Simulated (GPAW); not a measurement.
## Cost against accuracy in the optics of KTaO3

Settings are changed, step by step, from a base run on KTaO3.

Program: GPAW 26.7.0. Level of theory: DFT, PBE, plane-wave PAW (GPAW data sets), scalar-relativistic, RPA, optical limit. Results are calculated unless marked as measured.

## Step 1: Set-up

It takes space group Pm-3m (No. 221, cubic). Conventional cell: a = 3.988 Å, b = 3.988 Å, c = 3.988 Å, α = 90.00°, β = 90.00°, γ = 90.00°. Nearest to Ta lie 6 O at 1.99 Å. Nearest to K lie 12 O at 2.82 Å. Nearest to O lie 2 Ta at 1.99 Å and 4 K at 2.82 Å. Farther neighbours and most contacts between anions are not listed.

Coordinates:

```cif
data_structure
_symmetry_space_group_name_H-M 'P 1'
_symmetry_Int_Tables_number 1
_cell_length_a 3.9883
_cell_length_b 3.9883
_cell_length_c 3.9883
_cell_angle_alpha 90.000
_cell_angle_beta 90.000
_cell_angle_gamma 90.000
_cell_volume 63.44
loop_
_atom_site_label
_atom_site_type_symbol
_atom_site_fract_x
_atom_site_fract_y
_atom_site_fract_z
_atom_site_occupancy
Ta1 Ta 0.00000 0.00000 0.00000 1
K2 K 0.50000 0.50000 0.50000 1
O3 O 0.00000 0.00000 0.50000 1
O4 O 0.00000 0.50000 0.00000 1
O5 O 0.50000 0.00000 0.00000 1
```

## Step 2: Bands for the response

At the fixed density, many empty bands are solved on the mesh of the response, since the spectrum sums over them.

This step: DFT, PBE, plane-wave PAW (GPAW data sets), scalar-relativistic, bands at fixed density (GPAW 26.7.0).

Contents of nscf.py:

```python
from ase.dft.bandgap import bandgap
from gpaw import GPAW, FermiDirac

calc = GPAW('gs.gpw').fixed_density(kpts={'size': (8, 8, 8), 'gamma': True}, nbands=62, convergence={'bands': 56},
                                    occupations=FermiDirac(0.001), txt='nscf.txt')
print('gap (eV)', bandgap(calc, output=None)[0])
print('direct gap (eV)', bandgap(calc, direct=True, output=None)[0])
print('top band over the Fermi level (eV)', min(calc.get_eigenvalues(kpt=k)[55] for k in range(len(calc.get_ibz_k_points()))) - calc.get_fermi_level())
calc.write('full.gpw', mode='all')
```

Launch:

```bash
$ OMP_NUM_THREADS=1 python nscf.py
```

Numbers of over 12 decimals in the logs are rounded to 6 here.

The log of the run:

```text
Diagonalizing LCAO Hamiltonian
Converting LCAO to pw mode
convergence criteria:
- Maximum integral of absolute [eigenst]ate change: 4e-08 eV^2 / valence electron
maximum number of iterations: 150

SCF iterations
|iter     |      energy | eigst |  dens |
|iter:   1||             | +3.40 |       |
|iter:   2||             | +2.20 |       |
|iter:   3||             | +0.91 |       |
[...]
|iter:  11||             | -6.54 |       |
|iter:  12||             | -7.33 |       |
|iter:  13||             | -7.73c|       |
SCF steps: 13
  __  _  _
 | _ |_)|_||  |
 |__||  | ||/\| - 26.7.0

Versions:
  Python: 3.12.14
  ASE:    3.29.0
  Numpy:  2.5.5
  Scipy:  1.18.1
  Libxc:  7.0.0

Input parameters:
  mode=PW(ecut=550.0),
  convergence={'bands': 56},
  gpts=array([24, 24, 24]),
  kpts=MonkhorstPack(size=(8, 8, 8), gamma=True),
  maxiter=150,
  nbands=62,
  occupations=Occupations(name='fermi-dirac', width=0.001, fixmagmom=False),
  parallel={},
  xc=XC(name='PBE')

--- standard output ---
gap (eV) 2.181279
direct gap (eV) 2.803417
top band over the Fermi level (eV) 31.090780
```

The job ended after 99 s (1 thread of Arm Neoverse V1, shared host; peak memory 0.25 GiB).

Numbers from this step:

| Quantity | Value |
| --- | --- |
| gap on the k-mesh | 2.181 eV |
| direct gap on the mesh | 2.803 eV |

## Step 3: Dielectric function, RPA

Transitions between filled and empty bands, summed over the zone, give the optical response, so mesh, band count and broadening shape it.

The induced potential is part of this response.

This step: DFT, PBE, plane-wave PAW (GPAW data sets), scalar-relativistic, RPA, optical limit (GPAW 26.7.0).

Contents of df.py:

```python
from gpaw.response.df import DielectricFunction

df = DielectricFunction('full.gpw', frequencies={'type': 'nonlinear', 'domega0': 0.03, 'omega2': 8},
                        ecut=70,
                        eta=0.12,
                        nbands=56,
                        txt='df.txt')
for direction in ['x']:
    df.get_dielectric_function(xc='RPA', direction=direction, filename=f'df_{direction}.csv')
```

Launch:

```bash
$ OMP_NUM_THREADS=1 python df.py
```

The log of the run:

```text
Using integrator: PointIntegrator
NonLinearFrequencyDescriptor(from 0.000 to 102.839 eV, 543 points)
Nonperiodic BCs:  [False False False]
Using integrator: PointIntegrator
NonLinearFrequencyDescriptor(from 0.000 to 102.839 eV, 543 points)
Nonperiodic BCs:  [False False False]

Calculating chi0 body with:
    Ground state adapter containing:
    Number of spins: 1
    Number of kpoints: 512
    Number of irreducible kpoints: 35
    Number of completely occupied states: 20
    Number of partially occupied states: 20

    Linear response parametrization:
    q_c: [0.0, 0.0, 0.0]
[...]
Calculating chi0 optical extensions with:
    Ground state adapter containing:
    Number of spins: 1
    Number of kpoints: 512
    Number of irreducible kpoints: 35
    Number of completely occupied states: 20
    Number of partially occupied states: 20

    Linear response parametrization:
    Number of frequency points: 543
    Planewave cutoff: 70.0
    Number of bands: 56
    Number of planewaves: 81
    Broadening (eta): 0.12
Integrating chi0 head and wings.

Symmetries of q_c:
    Direct symmetries (Uq -> q): 48
    Indirect symmetries (TUq -> q): 0
In total 48 allowed symmetries.

35 groups of equivalent kpoints. 93.1640625% reduction.

Integral kind: spectral function wings
```

Wall time 21 s (1 thread); peak memory 0.44 GiB.

Numbers from this step:

```
electronic dielectric constant ε∞, mean over x, y and z (by symmetry where fewer were run) : 4.723
main peak of Im epsilon, first axis                                                        : 5.114 eV
```

The Im ε, E ∥ x has structure finer than the step of the table below, so its rows give means over 0.5 eV, whole bins alone (the curve runs from 0 to 14.0 eV). Peaks (eV: height): 3.94: 6.11, 5.12: 6.72, 5.97: 6.04, 8.21: 2.84, 10.38: 5.46.

Values under the direct gap are tails of Lorentzian lines. Im ε, E ∥ x against photon energy; means over each step:

photon energy (eV), Im ε, E ∥ x and a bar:
```
      0.5       0.01 
      1.0       0.03 
      1.5       0.06 
      2.0       0.10 
      2.5       0.29 ##
      3.0       1.47 ########
      3.5       1.92 ###########
      4.0       5.15 ############################
      4.5       2.30 #############
      5.0       5.27 #############################
      5.5       3.73 #####################
      6.0       5.43 ##############################
      6.5       2.79 ###############
      7.0       1.00 #####
      7.5       1.43 ########
      8.0       2.06 ###########
      8.5       2.24 ############
      9.0       3.83 #####################
      9.5       3.89 #####################
     10.0       3.94 ######################
     10.5       4.65 ##########################
     11.0       2.37 #############
     11.5       1.70 #########
     12.0       1.59 #########
     12.5       1.52 ########
     13.0       1.73 #########
     13.5       1.85 ##########
```

## Step 4: ALDA kernel with scissors of 2 eV

ALDA on top of RPA lets exchange and correlation respond too.

This step: DFT, PBE, plane-wave PAW (GPAW data sets), scalar-relativistic, linear-response TDDFT with the ALDA kernel, optical limit (GPAW 26.7.0).

df.py, as its differences from that of step 3:

```diff
@@ -6,4 +6,5 @@
                         nbands=56,
+                        eshift=2,
                         txt='df.txt')
 for direction in ['x']:
-    df.get_dielectric_function(xc='RPA', direction=direction, filename=f'df_{direction}.csv')
+    df.get_dielectric_function(xc='ALDA', direction=direction, filename=f'df_{direction}.csv')
```

Launch:

```bash
$ OMP_NUM_THREADS=1 python df.py
```

The log of the run:

```text
Using integrator: PointIntegrator
NonLinearFrequencyDescriptor(from 0.000 to 102.839 eV, 543 points)
Nonperiodic BCs:  [False False False]
Using integrator: PointIntegrator
NonLinearFrequencyDescriptor(from 0.000 to 102.839 eV, 543 points)
Nonperiodic BCs:  [False False False]

Calculating chi0 body with:
    Ground state adapter containing:
    Number of spins: 1
    Number of kpoints: 512
    Number of irreducible kpoints: 35
    Number of completely occupied states: 20
    Number of partially occupied states: 20

    Linear response parametrization:
    q_c: [0.0, 0.0, 0.0]
[...]
Calculating chi0 optical extensions with:
    Ground state adapter containing:
    Number of spins: 1
    Number of kpoints: 512
    Number of irreducible kpoints: 35
    Number of completely occupied states: 20
    Number of partially occupied states: 20

    Linear response parametrization:
    Number of frequency points: 543
    Planewave cutoff: 70.0
    Number of bands: 56
    Number of planewaves: 81
    Broadening (eta): 0.12
Integrating chi0 head and wings.

Symmetries of q_c:
    Direct symmetries (Uq -> q): 48
    Indirect symmetries (TUq -> q): 0
In total 48 allowed symmetries.

35 groups of equivalent kpoints. 93.1640625% reduction.

Integral kind: spectral function wings
```

Wall time 27 s (1 thread); peak memory 1.1 GiB.

Read-outs, printed or worked out from the files:

```
electronic dielectric constant ε∞, mean over x, y and z (by symmetry where fewer were run) : 3.985
main peak of Im epsilon, first axis                                                        : 7.103 eV
```

The Im ε has structure finer than the step of the table below, so its rows give means over 0.5 eV, whole bins alone (the curve runs from 0 to 14.0 eV). Peaks (eV: height): base run 3.94: 6.11, 5.12: 6.72, 5.97: 6.04, 8.21: 2.84, 10.38: 5.46; ALDA kernel with scissors of 2 eV 5.92: 6.29, 7.10: 7.02, 7.97: 6.25, 10.24: 2.83, 12.42: 5.47.

The runs together. The Im ε by photon energy; means over each step:

```tsv
photon energy (eV)	base run	ALDA kernel with scissors of 2 eV
0.5	0.0142	0.00495
1.0	0.0312	0.0102
1.5	0.0560	0.0163
2.0	0.103	0.0237
2.5	0.293	0.0334
3.0	1.47	0.0475
3.5	1.92	0.0704
4.0	5.15	0.117
4.5	2.30	0.312
5.0	5.27	1.52
5.5	3.73	2.03
6.0	5.43	5.31
6.5	2.79	2.46
7.0	1.00	5.55
7.5	1.43	3.91
8.0	2.06	5.58
8.5	2.24	2.68
9.0	3.83	0.963
9.5	3.89	1.43
10.0	3.94	2.07
10.5	4.65	2.28
11.0	2.37	3.96
11.5	1.70	4.12
12.0	1.59	4.09
12.5	1.52	4.64
13.0	1.73	2.40
13.5	1.85	1.79
```

ε∞ goes from 4.72 to 3.99 and the main peak goes from 5.11 to 7.10 eV, at about the same cost with the bands' step included (this step alone took 27 s, against 21 s). Kernel and scissors change together here, so their effects are mixed.

## Step 5: What came out

* electronic dielectric constant ε∞, mean over x, y and z (by symmetry where fewer were run) (RPA): 4.72
* main peak of Im epsilon, first axis: 5.11 eV

ε∞ moves in “ALDA kernel with scissors of 2 eV” (-16 %). On the mesh the gap is 2.18 eV and the least direct gap 2.80 eV, so on this mesh the band edges lie at different points. In the base spectrum excitons and phonon-assisted transitions are missing; PBE gaps are as a rule too small, which pulls the onset down and ε∞ up. Spin-orbit coupling is left out although heavy atoms are present. The sum runs over mesh points, so small or evenly spaced maxima can still be ripples of the mesh. In this version of GPAW the matrix elements of the optical limit are incomplete, which can lower ε − 1 by up to a tenth where first-row anions or d states rule, and shift it by more in d metals.

[Machine, clock and banner lines and Python warnings are left out of the logs.]

[Logs are printed without paths, hosts, clocks, repeated set-up lines and the standing remarks that a program may print on its own settings, such as how far it seeks lower states.]

[Hosts, paths, dates, database ids (printed as entryN), source tags and the programs' standing remarks are cut or masked in the printed files.]
